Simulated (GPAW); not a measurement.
# Dielectric function and optical constants of PbO2 (Plattnerite)

Aim: the dielectric function of PbO2 (Plattnerite), and the optical constants that follow from it.

Main program and level: GPAW 26.7.0; DFT, PBE, plane-wave PAW (GPAW data sets), scalar-relativistic, RPA, optical limit.

### Step 1. The structure

Symmetry: P4_2/mnm, No. 136, tetragonal system. Conventional cell: a = 4.958 Å, b = 4.958 Å, c = 3.388 Å, α = 90.00°, β = 90.00°, γ = 90.00°. Pb has 6 O at 2.15 to 2.17 Å nearest. Nearest to O lie 3 Pb at 2.15 to 2.17 Å. Farther neighbours and most contacts between anions are not listed.

Coordinates:

```cif
data_structure
_symmetry_space_group_name_H-M 'P4_2/mnm'
_symmetry_Int_Tables_number 136
_cell_length_a 4.9577
_cell_length_b 4.9577
_cell_length_c 3.3879
_cell_angle_alpha 90.000
_cell_angle_beta 90.000
_cell_angle_gamma 90.000
_cell_volume 83.27
loop_
_atom_site_label
_atom_site_type_symbol
_atom_site_symmetry_multiplicity
_atom_site_Wyckoff_symbol
_atom_site_fract_x
_atom_site_fract_y
_atom_site_fract_z
_atom_site_occupancy
Pb1 Pb 2 a 0.50000 0.50000 0.50000 1
O1 O 4 f 0.80720 0.19280 0.50000 1
```

### Step 2. Bands for the response

The response needs many more empty bands than the density does.

This step: DFT, PBE, plane-wave PAW (GPAW data sets), scalar-relativistic, bands at fixed density (GPAW 26.7.0).

nscf.py

```python
from ase.dft.bandgap import bandgap
from gpaw import GPAW, FermiDirac

calc = GPAW('gs.gpw').fixed_density(kpts={'size': (8, 8, 10), 'gamma': True}, nbands=61, convergence={'bands': 55},
                                    occupations=FermiDirac(0.05), txt='nscf.txt')
print('gap (eV)', bandgap(calc, output=None)[0])
print('direct gap (eV)', bandgap(calc, direct=True, output=None)[0])
print('top band over the Fermi level (eV)', min(calc.get_eigenvalues(kpt=k)[54] for k in range(len(calc.get_ibz_k_points()))) - calc.get_fermi_level())
calc.write('full.gpw', mode='all')
```

Launch:

```bash
> OMP_NUM_THREADS=1 python nscf.py
```

Numbers of over 12 decimals in the logs are rounded to 6 here.

Output:

```text
Diagonalizing LCAO Hamiltonian
Converting LCAO to pw mode
convergence criteria:
- Maximum integral of absolute [eigenst]ate change: 4e-08 eV^2 / valence electron
maximum number of iterations: 150

SCF iterations
|iter     |      energy | eigst |  dens |
|iter:   1||             | +2.98 |       |
|iter:   2||             | +1.89 |       |
|iter:   3||             | +0.93 |       |
|iter:   4||             | -0.12 |       |
|iter:   5||             | -0.87 |       |
|iter:   6||             | -1.72 |       |
|iter:   7||             | -2.41 |       |
|iter:   8||             | -3.23 |       |
|iter:   9||             | -3.93 |       |
|iter:  10||             | -4.74 |       |
|iter:  11||             | -5.42 |       |
|iter:  12||             | -6.18 |       |
|iter:  13||             | -6.82 |       |
|iter:  14||             | -7.36 |       |
|iter:  15||             | -7.70c|       |
SCF steps: 15
  __  _  _
 | _ |_)|_||  |
 |__||  | ||/\| - 26.7.0

Versions:
  Python: 3.12.14
  ASE:    3.29.0
  Numpy:  2.5.5
  Scipy:  1.18.1
  Libxc:  7.0.0

Input parameters:
  mode=PW(ecut=400.0),
  convergence={'bands': 55},
  gpts=array([24, 24, 16]),
  kpts=MonkhorstPack(size=(8, 8, 10), gamma=True),
  maxiter=150,
  nbands=61,
  occupations=Occupations(name='fermi-dirac', width=0.05, fixmagmom=False),
  parallel={},
  xc=XC(name='PBE')

--- standard output ---
gap (eV) 0.0
direct gap (eV) 0.0
top band over the Fermi level (eV) 25.093457
```

The job ended after 4.1 min (1 thread of Arm Neoverse V2, shared host; peak memory 0.39 GiB).

### Step 3. Dielectric function, RPA

Local fields let the induced charge screen the field inside the cell, which as a rule lowers ε, most along directions where the density is uneven.

This step: DFT, PBE, plane-wave PAW (GPAW data sets), scalar-relativistic, RPA, optical limit (GPAW 26.7.0).

df.py

```python
from gpaw.response.df import DielectricFunction

df = DielectricFunction('full.gpw', frequencies={'type': 'nonlinear', 'domega0': 0.03, 'omega2': 8},
                        ecut=80,
                        eta=0.1,
                        nbands=55,
                        rate=0.1,
                        txt='df.txt')
for direction in ['x', 'z']:
    df.get_dielectric_function(xc='RPA', direction=direction, filename=f'df_{direction}.csv')
```

Launch:

```bash
> OMP_NUM_THREADS=1 python df.py
```

Output:

```text
Using integrator: PointIntegrator
NonLinearFrequencyDescriptor(from 0.000 to 47.253 eV, 458 points)
Nonperiodic BCs:  [False False False]
Using integrator: PointIntegrator
NonLinearFrequencyDescriptor(from 0.000 to 47.253 eV, 458 points)
Nonperiodic BCs:  [False False False]
Using integrator: PointIntegrator

Calculating chi0 body with:
    Ground state adapter containing:
    Number of spins: 1
    Number of kpoints: 640
    Number of irreducible kpoints: 126
    Number of completely occupied states: 22
    Number of partially occupied states: 27

    Linear response parametrization:
    q_c: [0.0, 0.0, 0.0]
    Number of frequency points: 458
    Planewave cutoff: 80.0
    Number of bands: 55
    Number of planewaves: 145
    Broadening (eta): 0.1

Integrating chi0 body.

Symmetries of q_c:
    Direct symmetries (Uq -> q): 8
    Indirect symmetries (TUq -> q): 0
In total 8 allowed symmetries.

126 groups of equivalent kpoints. 80.3125% reduction.

Integral kind: spectral function

Calculating chi0 optical extensions with:
    Ground state adapter containing:
    Number of spins: 1
    Number of kpoints: 640
    Number of irreducible kpoints: 126
    Number of completely occupied states: 22
    Number of partially occupied states: 27

    Linear response parametrization:
    Number of frequency points: 458
    Planewave cutoff: 80.0
    Number of bands: 55
    Number of planewaves: 145
    Broadening (eta): 0.1
Integrating chi0 head and wings.

Symmetries of q_c:
    Direct symmetries (Uq -> q): 8
    Indirect symmetries (TUq -> q): 0
In total 8 allowed symmetries.

126 groups of equivalent kpoints. 80.3125% reduction.

Integral kind: spectral function wings

Calculating drude chi0 with:
    Number of frequency points:458
    Plasma frequency decay rate: 0.1 eV

    Ground state adapter containing:
    Number of spins: 1
    Number of kpoints: 640
    Number of irreducible kpoints: 126
    Number of completely occupied states: 22
    Number of partially occupied states: 27

Symmetries of q_c:
    Direct symmetries (Uq -> q): 8
    Indirect symmetries (TUq -> q): 0
In total 8 allowed symmetries.

126 groups of equivalent kpoints. 80.3125% reduction.

Integral kind: intraband
Plasma frequency:
[[0.74-0.j 0.  +0.j 0.  +0.j]
 [0.  +0.j 0.74-0.j 0.  +0.j]
 [0.  +0.j 0.  +0.j 1.61+0.j]]
```

Elapsed: 51 s, on 1 thread; peak memory 0.68 GiB.

Some rows of df_x.csv (energy; Re and Im without local fields; Re and Im with them):

```text
0.000000, 66.464124, -0.000000, 66.214843, -0.000000
0.555532, 7.634358, 2.590856, 7.288945, 2.530607
1.143969, 5.852321, 3.410969, 5.576769, 3.312484
1.768324, 5.720005, 2.928645, 5.555111, 2.832488
2.431988, 4.891953, 3.185197, 4.713808, 3.199150
3.138794, 5.995416, 3.222229, 5.729037, 3.173649
3.893091, 6.011681, 5.681060, 5.834554, 5.285298
4.699832, 1.491709, 5.704639, 1.718623, 5.494158
5.564682, 2.161840, 3.029038, 2.230814, 2.859518
6.494155, 2.260027, 2.806276, 2.307325, 2.709049
7.495775, 2.886189, 3.492561, 3.076633, 3.452949
8.578281, 1.020774, 3.589047, 0.803377, 3.579832
9.751884, 1.173120, 2.330064, 0.940068, 2.270782
11.028587, 1.052825, 1.980966, 0.829866, 1.896005
12.422601, 2.106310, 2.447060, 1.669470, 1.988375
13.950874, -0.002745, 2.750981, 0.108305, 2.430729
15.633783, 0.001632, 1.728498, -0.008962, 1.574922
17.496047, 0.020929, 1.197804, 0.243718, 1.055234
19.567954, 0.262384, 0.786418, 0.380359, 0.749652
21.887015, 0.380847, 1.053868, 0.563952, 0.927944
24.500258, 0.380815, 0.754236, 0.439139, 0.644325
```

The Im ε has structure finer than the step of the table below, so its rows give means over 1 eV, whole bins alone (the curve runs from 0.305 to 25.0 eV). Peaks (eV: height): E ∥ x 0.8: 4.72, 1.9: 3.24, 4.2: 6.20, 7.8: 4.76, 13.8: 2.74; E ∥ z 0.9: 3.49, 1.6: 3.97, 2.2: 4.41, 3.1: 4.42, 4.2: 5.21, 5.5: 5.61, 7.6: 9.94.

Sum at mesh points, not converged in k. The Im ε by photon energy; means over each step:

```csv
photon energy (eV),E ∥ x,E ∥ z
1,3.17,2.97
2,2.96,3.46
3,2.56,3.69
4,5.24,4.67
5,3.97,4.45
6,2.74,3.80
7,2.93,6.91
8,4.03,6.40
9,2.78,3.52
10,2.20,1.94
11,1.94,1.84
12,1.83,2.40
13,2.40,1.74
14,2.36,1.67
15,1.86,1.57
16,1.52,1.63
17,1.19,1.32
18,0.978,0.968
19,0.893,0.771
20,0.776,0.563
21,0.713,0.621
22,0.855,0.743
23,0.884,0.760
24,0.723,0.595
```

Values under 1 per cm are given as 1; sum at mesh points, not converged in k. Absorption coefficient against photon energy:

```csv
photon energy (eV),E ∥ x (1/cm),E ∥ z (1/cm)
0.5,22122,91545
1.0,71415,60028
1.5,90551,86538
2.0,1.4e5,1.3e5
2.5,1.7e5,1.5e5
3.0,1.6e5,2.5e5
3.5,2.2e5,2.6e5
4.0,4.5e5,3.7e5
4.5,6.3e5,5.1e5
5.0,5.5e5,4.4e5
5.5,4.6e5,7.1e5
6.0,4.8e5,5.3e5
6.5,5.2e5,5.5e5
7.0,6.0e5,8.7e5
7.5,6.7e5,1.5e6
8.0,1.1e6,1.5e6
8.5,1.0e6,1.5e6
9.0,1.1e6,1.6e6
9.5,7.8e5,1.3e6
10.0,8.7e5,1.1e6
10.5,8.9e5,9.0e5
11.0,8.9e5,8.9e5
11.5,8.3e5,1.1e6
12.0,9.1e5,1.2e6
12.5,9.8e5,1.5e6
13.0,1.2e6,1.3e6
13.5,1.3e6,1.0e6
14.0,1.5e6,1.2e6
14.5,1.4e6,1.2e6
15.0,1.3e6,1.2e6
15.5,1.5e6,1.3e6
16.0,1.3e6,1.4e6
16.5,1.5e6,1.5e6
17.0,1.3e6,1.5e6
17.5,1.2e6,1.4e6
18.0,1.1e6,1.4e6
18.5,1.1e6,1.1e6
19.0,1.1e6,1.3e6
19.5,9.8e5,9.8e5
20.0,1.0e6,8.2e5
20.5,9.5e5,8.3e5
21.0,8.2e5,8.7e5
21.5,1.0e6,8.6e5
22.0,1.1e6,9.9e5
22.5,1.0e6,1.0e6
23.0,1.3e6,1.2e6
23.5,1.3e6,1.1e6
24.0,1.1e6,9.1e5
24.5,1.0e6,9.5e5
```

The Im ε, E ∥ x has structure finer than the step of the table below, so its rows give means over 1 eV, whole bins alone (the curve runs from 0.305 to 25.0 eV). Peaks (eV: height): without local fields 0.8: 4.83, 1.9: 3.33, 4.2: 6.70, 7.8: 4.35, 13.8: 3.17; with local fields 0.8: 4.72, 1.9: 3.24, 4.2: 6.20, 7.8: 4.76, 13.8: 2.74.

Sum at mesh points, not converged in k. Table of Im ε, E ∥ x by photon energy; means over each step:

```csv
photon energy (eV),without local fields,with local fields
1,3.28,3.17
2,3.04,2.96
3,2.63,2.56
4,5.62,5.24
5,4.12,3.97
6,2.84,2.74
7,3.02,2.93
8,3.77,4.03
9,2.77,2.78
10,2.27,2.20
11,2.06,1.94
12,2.06,1.83
13,2.91,2.40
14,2.73,2.36
15,2.11,1.86
16,1.84,1.52
17,1.35,1.19
18,1.10,0.978
19,0.919,0.893
20,0.790,0.776
21,0.762,0.713
22,0.956,0.855
23,0.925,0.884
24,0.737,0.723
```

The loss function −Im 1/ε at q → 0 has structure finer than the step of the table below, so its rows give means over 1 eV, whole bins alone (the curve runs from 0.305 to 25.0 eV). Peaks (eV: height): E ∥ x 9.3: 0.453, 17.3: 1.02, 18.0: 1.06, 19.4: 1.13, 24.0: 1.15; E ∥ z 0.6: 0.259, 10.5: 0.664, 18.4: 1.33, 19.6: 1.73, 23.9: 1.32.

Sum at mesh points, not converged in k. The loss function −Im 1/ε at q → 0 by energy loss; means over each step:

```csv
energy loss (eV),E ∥ x,E ∥ z
1,0.0625,0.0940
2,0.0798,0.0694
3,0.0699,0.0774
4,0.0978,0.0975
5,0.222,0.125
6,0.215,0.134
7,0.183,0.0953
8,0.213,0.160
9,0.360,0.251
10,0.387,0.496
11,0.423,0.503
12,0.375,0.400
13,0.337,0.581
14,0.415,0.577
15,0.530,0.617
16,0.653,0.609
17,0.850,0.759
18,0.963,1.04
19,1.02,1.33
20,1.02,1.42
21,0.871,1.04
22,0.828,0.944
23,0.877,1.06
24,1.10,1.20
```

The reflectivity at normal incidence has structure finer than the step of the table below, so its rows give means over 0.5 eV, whole bins alone (the curve runs from 0.305 to 25.0 eV). Peaks (eV: height): E ∥ x 0.81: 26.5, 4.75: 27.5, 8.03: 24.5, 8.96: 23.6, 13.95: 20.7, 15.54: 19.6, 16.64: 19.5; E ∥ z 5.47: 25.8, 7.79: 46.9, 9.02: 43.6, 12.59: 25.4, 16.96: 24.5, 18.97: 19.9.

Sum at mesh points, not converged in k. Reflectivity at normal incidence against photon energy; means over each step:

```csv
photon energy (eV),E ∥ x (%),E ∥ z (%)
1.0,22.7,20.3
1.5,19.9,22.2
2.0,19.5,23.1
2.5,17.6,21.2
3.0,19.7,22.9
3.5,21.8,22.2
4.0,26.2,23.6
4.5,27.0,23.1
5.0,21.1,20.8
5.5,15.0,22.3
6.0,14.1,19.2
6.5,13.9,22.3
7.0,15.9,29.4
7.5,18.2,38.9
8.0,23.4,39.6
8.5,21.6,36.2
9.0,21.3,40.9
9.5,13.7,32.6
10.0,13.8,27.0
10.5,13.2,17.4
11.0,12.1,12.7
11.5,10.3,15.5
12.0,10.3,16.8
12.5,11.2,23.2
13.0,14.2,20.6
13.5,16.2,14.0
14.0,19.0,15.7
14.5,18.2,15.6
15.0,16.2,14.6
15.5,18.7,14.8
16.0,16.1,16.5
16.5,17.5,18.9
17.0,17.7,22.6
17.5,13.1,18.9
18.0,12.8,20.8
18.5,10.5,15.9
19.0,11.0,18.9
19.5,9.02,14.5
20.0,8.08,9.41
20.5,7.29,6.96
21.0,4.88,6.30
21.5,5.49,5.56
22.0,6.99,6.74
22.5,6.32,7.05
23.0,8.12,8.49
23.5,8.80,9.19
24.0,8.57,7.34
24.5,6.73,6.21
```

From ε follow the optical constants at some laser and lamp lines:

```csv
wavelength (nm),n x,k x,R (%) x,1/α x,n z,k z,R (%) z,1/α z
1550,2.91,0.726,26.4,170 nm,2.39,0.521,18.7,236 nm
1064,2.44,0.664,20.5,128 nm,2.65,0.454,21.7,186 nm
800,2.47,0.621,20.5,103 nm,2.69,0.685,23.7,93 nm
633,2.43,0.667,20.4,76 nm,2.75,0.615,23.9,82 nm
532,2.37,0.662,19.7,64 nm,2.42,0.725,20.8,58 nm
365,2.48,0.584,20.3,50 nm,2.42,0.680,20.4,43 nm
193,1.73,0.793,14.3,19 nm,2.30,0.818,20.4,19 nm
```

In reflection the computed colour is grey: x = 0.322, y = 0.332, luminous reflectivity 21 %.

### Step 4. Results

What this shows: At this level (PBE, RPA) PbO2 is a metal. The mesh is too coarse to trust the carriers' weight, the reflectivity or the colour to better than tens of per cent. In reflection the computed colour is grey: x = 0.322, y = 0.332, luminous reflectivity 21 %. The carriers' damping of 0.1 eV is typed, not computed; it shapes the response at the lowest energies. Spin-orbit coupling is left out although heavy atoms are present. The curves end at 25 eV, about where the summed bands run out. In this version of GPAW the matrix elements of the optical limit are incomplete, which can lower ε − 1 by up to a tenth where first-row anions or d states rule, and shift it by more in d metals. GPAW's carrier term has the form −ωp²/(ω + i·rate)², which damps like twice the rate and fails at low energy, so the curves leave the lowest energies out. The sum runs over mesh points 0.19 Å⁻¹ apart with no interpolation, so peaks are partly noise of the mesh, and the Drude plasma energy, a sum over the Fermi surface, isn't converged.

[Machine, clock and banner lines and Python warnings are left out of the logs.]

[Logs are printed without paths, hosts, clocks, repeated set-up lines and the standing remarks that a program may print on its own settings, such as how far it seeks lower states.]

[Hosts, paths, dates, database ids (printed as entryN), source tags and the programs' standing remarks are cut or masked in the printed files.]
